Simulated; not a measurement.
Related calculations, starting from Ta2O5 (Pmmn).

It takes space group Pmmn (No. 59, orthorhombic). Conventional cell: a = 3.841 Å, b = 13.037 Å, c = 3.874 Å, α = 90.00°, β = 90.00°, γ = 90.00°. Ta has 6 O at 1.88 to 2.21 Å nearest. O has 3 Ta at 1.99 to 2.21 Å nearest. Nearest to O lie 2 Ta at 1.88 to 2.00 Å. Nearest to O lie 2 Ta at 1.90 Å. Farther neighbours and most contacts between anions are not listed.

```
Ta O
1.0
     3.84085    0.00000    0.00000
     0.00000   13.03732    0.00000
     0.00000    0.00000    3.87416
Ta O
4 10
Direct
  0.00000 0.14580 0.02271
  0.50000 0.35420 0.97729
  0.50000 0.64580 0.97729
  0.00000 0.85420 0.02271
  0.50000 0.18523 0.00206
  0.00000 0.31477 0.99794
  0.00000 0.68523 0.99794
  0.50000 0.81477 0.00206
  0.00000 0.85107 0.50765
  0.50000 0.64893 0.49235
  0.50000 0.35107 0.49235
  0.50000 0.50000 0.99500
  0.00000 0.00000 0.00500
  0.00000 0.14893 0.50765
```

The cell and positions are those that the Materials Project relaxed with its own functionals (PBE, PBE+U or r2SCAN), kept fixed. Spin-orbit coupling is left out unless a run names it.

G0W0 on LDA, 4×2×4 mesh, hard PAW files, bands and screening cutoff raised together. Program: an electronic-structure code.

```
               run  1000 / bands  G0W0 gap (eV)
2724 bands, 330 eV        0.3671          3.849
1721 bands, 240 eV        0.5811          3.787
 524 bands, 100 eV         1.908          3.614
```

Fit the values against 1000 / bands by a straight line and predict the withheld run, 975 bands, 160 eV (1000 / bands = 1.026). How good is the prediction?

Least squares: the means are x = 0.9522 and y = 3.750 eV; Σ(x − x̄)(y − ȳ) = -0.2014 and Σ(x − x̄)² = 1.394, so the slope is -0.1444.

G0W0: 3.887 −0.1444 x eV, with an r.m.s. residual of 0.013 eV. It predicts 3.739 eV; the run gave 3.691 eV, a miss of −0.048 eV, 20 % of the range of the series. The form is too simple for this series.

With all rows in place the slope between neighbours lies between -0.2903 and -0.08703, so the series is no line and its intercept is not to be trusted; the two rows nearest to it give 3.955 eV.

Limits: not at the basis limit; no spin-orbit coupling; coarse k mesh.

[Paths, hosts, dates, memory and timing lines, banners, echoed tables and standing remarks are left out of the program output.]

Wall times in the study that this comes from, which may hold more runs than are used here (G0W0, LDA, Ta2O5, 14 atoms, k-mesh 4×2×4, cutoff 930 eV, contour deformation), all on 1 × NVIDIA H100 80GB HBM3 (shared by up to 3 runs) with 4 threads of AMD EPYC 7R13 (Zen 3), shared host:

| empty bands | screening cutoff | wall time |
| --- | --- | --- |
| 440 | 100 eV | 68 s |
| 891 | 160 eV | 2.2 min |
| 1637 | 240 eV | 7.4 min |
| 2640 | 330 eV | 14 min |

[Logs are printed without paths, hosts, clocks, repeated set-up lines and the standing remarks that a program may print on its own settings, such as how far it seeks lower states.]

[Runs of the session that timed out or met a known fault of the program may be left out.]

[Cells called generated may have been cut or substituted from an entry of the Crystallography Open Database or the Materials Project.]

[Hosts, paths, dates, database ids (printed as entryN), source tags and the programs' standing remarks are cut or masked in the printed files.]
